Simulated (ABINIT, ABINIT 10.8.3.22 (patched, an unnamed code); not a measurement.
## Converging GW for LiBr (Fm-3m) in ABINIT

Wanted: a converged G0W0 gap of LiBr (Fm-3m), or an estimate of the limit.

Calculated with ABINIT 10.8.3.22 (patched build); PBE and many-body steps on it, plane waves.

## 1. The structure

It takes space group Fm-3m (No. 225, cubic). The conventional cell has a = 5.501 Å, b = 5.501 Å, c = 5.501 Å, α = 90.00°, β = 90.00°, γ = 90.00°. Li has 6 Br at 2.75 Å nearest. Nearest to Br lie 6 Li at 2.75 Å. Farther neighbours and most contacts between anions are not listed.

The cell and positions come from the Crystallography Open Database and are kept as given unless a step says otherwise.

## 2. Empty states on the mesh, 4×4×4 mesh, 141 bands

This step: ABINIT 10.8.3.22 (patched build); DFT, PBE, plane waves, norm-conserving pseudopotentials.

The sums over transitions need many empty states on a uniform mesh; this step solves for them.

The input, run.abi:

```
acell 3*1.0 Angstrom
rprim 
  0.000000000000 2.750650000000 2.750650000000
  2.750650000000 0.000000000000 2.750650000000
  2.750650000000 2.750650000000 0.000000000000
ntypat 2
znucl 3 35
natom 2
typat 1 2
xred 
  0.000000000000 0.000000000000 0.000000000000
  0.500000000000 0.500000000000 0.500000000000
pp_dirpath "pseudos"
pseudos "Li.upf, Br.upf"
ecut 33
ngkpt 4 4 4
nshiftk 1
shiftk 0 0 0
kptopt 1
chksymbreak 0
iscf -2
irdden 1
istwfk *1
nband 141
nbdbuf 12
tolwfr 1e-09
nstep 60
prtvol 0
indata_prefix "in"
outdata_prefix "out"
tmpdata_prefix "tmp"
```

Started as:

```bash
> abinit run.abi > log
```

Numbers of over 12 decimals in the logs are rounded to 6 here.

What it wrote:

```text
.Version 10.8.3.22 of ABINIT. v10.8.2 released Aug 2026.

 Symmetries : space group Fm -3 m (#225); Bravais cF (face-center cubic)
[... echo of the input left out ...]
== DATASET  1 ==================================================================
-   mpi_nproc: 1, omp_nthreads: -1 (-1 if OMP is not activated)

--- !DatasetInfo
iteration_state: {dtset: 1, }
dimensions: {natom: 2, nkpt: 8, mband: 141, nsppol: 1, nspinor: 1, nspden: 1, mpw: 2637, }
cutoff_energies: {ecut:  33.0, pawecutdg:  -1.0, }
[...]
4.02795    4.15961    4.15961    4.15961    4.17309    4.17309    4.17309    4.17713
   4.17713    4.17713    4.18165    4.18165    4.18749    4.18749    4.19588    4.19588
   4.19588    4.32780    4.32780    4.40551    4.40551
 prteigrs : prtvol=0 or 1, do not print more k-points.

== END DATASET(S) ==============================================================
================================================================================

 -outvars: echo values of variables after computation  --------
            nband         141
             nkpt           8
          spgroup         225
 [... the other variables as echoed above ...]

 Calculation completed.
```

The job ended after 2.2 min (1 MPI rank of Arm Neoverse V1, shared host; peak memory 0.1 GiB).

Numbers from this step:

```
gap                                                           : 4.938 eV
k of the valence top                                          : 0, 0, 0
k of the conduction bottom                                    : 0, 0, 0
least direct gap                                              : 4.938 eV
k points computed                                             : 8
lowest point of the top converged band, above the valence top : 112.4290 eV
```

On this mesh the gap is 4.938 eV.

The density comes from a self-consistent run that is not shown.

## 3. Screening, 4×4×4 mesh, 20 bands, screening to 76.2 eV

The RPA dielectric matrix is built and inverted for each q.

This step: RPA screening on PBE, plane waves, norm-conserving pseudopotentials.

run.abi: that of step 2 with these lines changed.

```diff
@@ -20,10 +20,11 @@
 chksymbreak 0
-iscf -2
-irdden 1
 istwfk *1
-nband 141
-nbdbuf 12
-tolwfr 1e-09
-nstep 60
-prtvol 0
+occopt 1
+irdwfk 1
+optdriver 3
+nband 20
+ecuteps 2.8
+inclvkb 2
+awtr 1
+symchi 1
 indata_prefix "in"
```

Started as:

```bash
> abinit run.abi > log
```

What it wrote:

```text
.Version 10.8.3.22 of ABINIT. v10.8.2 released Aug 2026.

 Symmetries : space group Fm -3 m (#225); Bravais cF (face-center cubic)
[... echo of the input left out ...]
== DATASET  1 ==================================================================
-   mpi_nproc: 1, omp_nthreads: -1 (-1 if OMP is not activated)

--- !DatasetInfo
iteration_state: {dtset: 1, }
dimensions: {natom: 2, nkpt: 8, mband: 20, nsppol: 1, nspinor: 1, nspden: 1, mpw: 2637, }
cutoff_energies: {ecut:  33.0, pawecutdg:  -1.0, }
electrons: {nelect:   1.00000000E+01, charge:   0.00000000E+00, occopt:   1.00000000E+00, tsmear:   1.00000000E-02, }

 SCREENING: Calculation of the susceptibility and dielectric matrices

 Based on a program developped by R.W. Godby, V. Olevano, G. Onida, and L. Reining.
 Incorporated in ABINIT by V. Olevano, G.-M. Rignanese, and M. Torrent.
.Using double precision arithmetic ; gwpc =  8

[... cell and pseudopotentials left out ...]
--------------------------------------------------------------------------------

 ==== K-mesh for the wavefunctions ====
 Number of points in the irreducible wedge :     8
[... list of points left out ...]
 Together with 48 symmetry operations and time-reversal symmetry
 yields    64 points in the full Brillouin Zone.

 ==== Q-mesh for the screening function ====
 Number of points in the irreducible wedge :     8
[... list of points left out ...]
 Together with 48 symmetry operations and time-reversal symmetry
 yields    64 points in the full Brillouin Zone.

 setmesh: FFT mesh size selected  =    24x   24x   24
          total number of points  =        13824

 vcoul_init : cutoff-mode = AUXILIARY_FUNCTION
 q-points for optical limit:   1
     1)      0.000010    0.000020    0.000030

- screening: taking advantage of time-reversal symmetry
- Maximum band index for partially occupied states nbvw = 5
- Remaining bands to be divided among processors   nbcw = 15
- Number of bands treated by each node ~15

 Number of electrons calculated from density =   10.0000; Expected =   10.0000
 average of density, n =  0.035601
 r_s =    1.8857
 omega_plasma =   18.2008 [eV]

 calculating chi0 at frequencies [eV] :
  1    0.000000E+00    0.000000E+00
  2    0.000000E+00    1.820075E+01

--------------------------------------------------------------------------------
  q-point number  1        q = ( 0.000000, 0.000000, 0.000000) [r.l.u.]
--------------------------------------------------------------------------------
[... chi0 elements left out ...]
 For q-point:  0.000010 0.000020 0.000030
  dielectric constant =   3.3144
  dielectric constant without local fields =   3.9178

  Average fulfillment of the sum rule on Im[epsilon] for q-point    1 :     38.01  [%]
[... wings left out ...]
  q-point number  2        q = ( 0.250000, 0.000000, 0.000000) [r.l.u.]
--------------------------------------------------------------------------------
[... chi0 elements left out ...]
  Average fulfillment of the sum rule on Im[epsilon] for q-point    2 :     70.51  [%]

 [... 6 further q-points ...]
```

Wall time 5.3 s (1 MPI rank); peak memory 0.12 GiB.

Numbers from this step:

```
ε∞ with local fields, on this mesh, along the program's q direction : 3.314
the same without local fields                                       : 3.918
plasma frequency                                                    : 18.20 eV
plane waves in the screening matrix                                 : 59
```

Local fields lower ε∞ by 15 %. On a Γ-centred mesh this coarse the value itself is usually too large, while a short band sum pulls it down.

## 4. 20 bands, 76.2 eV

The self-energy is evaluated for the states that the input lists, and the levels follow from it, in one-shot runs by the linearised quasiparticle equation.

This step: G0W0 on PBE, plane waves, norm-conserving pseudopotentials.

run.abi: that of step 3 with these lines changed.

```diff
@@ -23,8 +23,15 @@
 irdwfk 1
-optdriver 3
+optdriver 4
 nband 20
+gwcalctyp 0
+ecutsigx 33
+symsigma 1
+nkptgw 1
+kptgw 
+  0.0000000000 0.0000000000 0.0000000000
+bdgw 
+  3 9
 ecuteps 2.8
-inclvkb 2
-awtr 1
-symchi 1
+irdscr 1
+ppmodel 1
 indata_prefix "in"
```

Started as:

```bash
> abinit run.abi > log
```

What it wrote:

```text
.Version 10.8.3.22 of ABINIT. v10.8.2 released Aug 2026.

 Symmetries : space group Fm -3 m (#225); Bravais cF (face-center cubic)
[... echo of the input left out ...]
== DATASET  1 ==================================================================
-   mpi_nproc: 1, omp_nthreads: -1 (-1 if OMP is not activated)

--- !DatasetInfo
iteration_state: {dtset: 1, }
dimensions: {natom: 2, nkpt: 8, mband: 20, nsppol: 1, nspinor: 1, nspden: 1, mpw: 2637, }
cutoff_energies: {ecut:  33.0, pawecutdg:  -1.0, }
electrons: {nelect:   1.00000000E+01, charge:   0.00000000E+00, occopt:   1.00000000E+00, tsmear:   1.00000000E-02, }

 SIGMA: Calculation of the GW corrections

 Based on a program developped by R.W. Godby, V. Olevano, G. Onida, and L. Reining.
 Incorporated in ABINIT by V. Olevano, G.-M. Rignanese, and M. Torrent.
.Using double precision arithmetic ; gwpc =  8

[... cell and pseudopotentials left out ...]
--------------------------------------------------------------------------------

 ==== K-mesh for the wavefunctions ====
 Number of points in the irreducible wedge :     8
[... list of points left out ...]
 Together with 48 symmetry operations and time-reversal symmetry
 yields    64 points in the full Brillouin Zone.

 ==== Q-mesh for screening function ====
 Number of points in the irreducible wedge :     8
[... list of points left out ...]
 Together with 48 symmetry operations and time-reversal symmetry
 yields    64 points in the full Brillouin Zone.

 vcoul_init : cutoff-mode = AUXILIARY_FUNCTION
 q-points for optical limit:   1
     1)      0.000010    0.000020    0.000030
 setmesh: FFT mesh size selected  =    40x   40x   40
          total number of points  =        64000

 Number of electrons calculated from density =   10.0000; Expected =   10.0000
 average of density, n =  0.035601
 r_s =    1.8857
 omega_plasma =   18.2008 [eV]

 === KS Band Gaps ===
  >>>> For spin  1
   Minimum direct gap =   4.9381 [eV], located at k-point      :   0.0000  0.0000  0.0000
   Fundamental gap    =   4.9381 [eV], Top of valence bands at :   0.0000  0.0000  0.0000
                                       Bottom of conduction at :   0.0000  0.0000  0.0000
 SIGMA fundamental parameters:
 PLASMON POLE MODEL  1
 number of plane-waves for SigmaX                 2637
 number of plane-waves for SigmaC and W             59
 number of plane-waves for wavefunctions          2637
 number of bands                                    20
 number of independent spin polarizations            1
 number of spinorial components                      1
 number of k-points in IBZ                           8
 number of q-points in IBZ                           8
 number of symmetry operations                      48
 number of k-points in BZ                           64
 number of q-points in BZ                           64
 number of frequencies for dSigma/dE                 9
 frequency step for dSigma/dE [eV]                0.25
 number of omega for Sigma on real axis              0
 max omega for Sigma on real axis  [eV]           0.00
 zcut for avoiding poles [eV]                     0.10

 EPSILON^-1 parameters (SCR file):
 dimension of the eps^-1 matrix on file             59
 dimension of the eps^-1 matrix used                59
 number of plane-waves for wavefunctions          2637
 number of bands                                    20
 number of q-points in IBZ                           8
 number of frequencies                               2
 number of real frequencies                          1
 number of imag frequencies                          1

 matrix elements of self-energy operator (all in [eV])

 Perturbative Calculation

--- !SelfEnergy_ee
iteration_state: {dtset: 1, }
kpoint     : [   0.000,    0.000,    0.000, ]
spin       : 1
KS_gap     :    4.938
QP_gap     :    6.837
Delta_QP_KS:    1.899
data: !SigmaeeData |
     Band     E0 <VxcDFT>   SigX SigC(E0)      Z dSigC/dE  Sig(E)    E-E0       E
        3   0.621 -13.199 -16.749   2.587   0.816  -0.225 -13.985  -0.786  -0.165
        4   0.621 -13.199 -16.749   2.587   0.816  -0.225 -13.985  -0.786  -0.165
        5   0.621 -13.199 -16.749   2.587   0.816  -0.225 -13.985  -0.786  -0.165
        6   5.559  -8.498  -4.276  -2.907   0.847  -0.181  -7.385   1.113   6.673
        7  11.140  -8.410  -3.721  -2.857   0.843  -0.187  -6.867   1.544  12.684
        8  11.140  -8.410  -3.721  -2.857   0.843  -0.187  -6.867   1.544  12.684
        9  11.140  -8.410  -3.721  -2.857   0.843  -0.187  -6.867   1.544  12.684

== END DATASET(S) ==============================================================
================================================================================

 -outvars: echo values of variables after computation  --------
           etotal      0.0000000000E+00
            nband          20
             nkpt           8
          spgroup         225
 [... the other variables as echoed above ...]

 Calculation completed.
```

Run time: 2.6 s. Hardware: 1 MPI rank; peak memory 0.15 GiB.

This step gave:

| Property | Result |
| --- | --- |
| G0W0 gap on the points computed | 6.838 eV |
| starting gap on the mesh | 4.938 eV |
| k of the valence top | 0, 0, 0 |
| k of the conduction bottom | 0, 0, 0 |
| Z at the valence top | 0.816 |
| Z at the conduction bottom | 0.847 |
| least direct G0W0 gap on the computed points | 6.838 eV |

The gap on the mesh goes from 4.94 eV to 6.84 eV, a correction of +1.90 eV.

## 5. Screening, 4×4×4 mesh, 55 bands, screening to 141.5 eV

This step: RPA screening on PBE, plane waves, norm-conserving pseudopotentials.

run.abi: that of step 4 with these lines changed.

```diff
@@ -23,15 +23,8 @@
 irdwfk 1
-optdriver 4
-nband 20
-gwcalctyp 0
-ecutsigx 33
-symsigma 1
-nkptgw 1
-kptgw 
-  0.0000000000 0.0000000000 0.0000000000
-bdgw 
-  3 9
-ecuteps 2.8
-irdscr 1
-ppmodel 1
+optdriver 3
+nband 55
+ecuteps 5.2
+inclvkb 2
+awtr 1
+symchi 1
 indata_prefix "in"
```

Started as:

```bash
> abinit run.abi > log
```

What it wrote:

```text
.Version 10.8.3.22 of ABINIT. v10.8.2 released Aug 2026.

 Symmetries : space group Fm -3 m (#225); Bravais cF (face-center cubic)
[... echo of the input left out ...]
== DATASET  1 ==================================================================
-   mpi_nproc: 1, omp_nthreads: -1 (-1 if OMP is not activated)

--- !DatasetInfo
iteration_state: {dtset: 1, }
dimensions: {natom: 2, nkpt: 8, mband: 55, nsppol: 1, nspinor: 1, nspden: 1, mpw: 2637, }
cutoff_energies: {ecut:  33.0, pawecutdg:  -1.0, }
electrons: {nelect:   1.00000000E+01, charge:   0.00000000E+00, occopt:   1.00000000E+00, tsmear:   1.00000000E-02, }

 SCREENING: Calculation of the susceptibility and dielectric matrices

 Based on a program developped by R.W. Godby, V. Olevano, G. Onida, and L. Reining.
 Incorporated in ABINIT by V. Olevano, G.-M. Rignanese, and M. Torrent.
.Using double precision arithmetic ; gwpc =  8

[... cell and pseudopotentials left out ...]
--------------------------------------------------------------------------------

 ==== K-mesh for the wavefunctions ====
 Number of points in the irreducible wedge :     8
[... list of points left out ...]
 Together with 48 symmetry operations and time-reversal symmetry
 yields    64 points in the full Brillouin Zone.

 ==== Q-mesh for the screening function ====
 Number of points in the irreducible wedge :     8
[... list of points left out ...]
 Together with 48 symmetry operations and time-reversal symmetry
 yields    64 points in the full Brillouin Zone.

 setmesh: FFT mesh size selected  =    27x   27x   27
          total number of points  =        19683

 vcoul_init : cutoff-mode = AUXILIARY_FUNCTION
 q-points for optical limit:   1
     1)      0.000010    0.000020    0.000030

- screening: taking advantage of time-reversal symmetry
- Maximum band index for partially occupied states nbvw = 5
- Remaining bands to be divided among processors   nbcw = 50
- Number of bands treated by each node ~50

 Number of electrons calculated from density =   10.0000; Expected =   10.0000
 average of density, n =  0.035601
 r_s =    1.8857
 omega_plasma =   18.2008 [eV]

 calculating chi0 at frequencies [eV] :
  1    0.000000E+00    0.000000E+00
  2    0.000000E+00    1.820075E+01

--------------------------------------------------------------------------------
  q-point number  1        q = ( 0.000000, 0.000000, 0.000000) [r.l.u.]
--------------------------------------------------------------------------------
[... chi0 elements left out ...]
 For q-point:  0.000010 0.000020 0.000030
  dielectric constant =   3.3201
  dielectric constant without local fields =   3.9314

  Average fulfillment of the sum rule on Im[epsilon] for q-point    1 :     74.72  [%]
[... wings left out ...]
  q-point number  2        q = ( 0.250000, 0.000000, 0.000000) [r.l.u.]
--------------------------------------------------------------------------------
[... chi0 elements left out ...]
  Average fulfillment of the sum rule on Im[epsilon] for q-point    2 :     87.58  [%]

 [... 6 further q-points ...]
```

Wall time 23 s (1 MPI rank); peak memory 0.22 GiB.

Numbers from this step:

| Quantity | Value |
| --- | --- |
| ε∞ with local fields, on this mesh, along the program's q direction | 3.320 |
| the same without local fields | 3.931 |
| plasma frequency | 18.20 eV |
| plane waves in the screening matrix | 169 |

[end of part 1 of 2]

[Paths, hosts, dates, memory and timing lines, banners, echoed tables and standing remarks are left out of the program output.]

[Logs are printed without paths, hosts, clocks, repeated set-up lines and the standing remarks that a program may print on its own settings, such as how far it seeks lower states.]

[Runs of the session that timed out or met a known fault of the program may be left out.]

[Hosts, paths, dates, database ids (printed as entryN), source tags and the programs' standing remarks are cut or masked in the printed files.]

[G0W0 gaps are taken among the corrected bands and points alone; a level outside them can change the order at an edge.]

[Where the unnamed code stands beside ABINIT at settings called matched, ABINIT's density can come from a denser mesh and the files from another edition; pairs whose starting gaps differed by over 0.03 eV were left out, so agreement reads better than it is.]
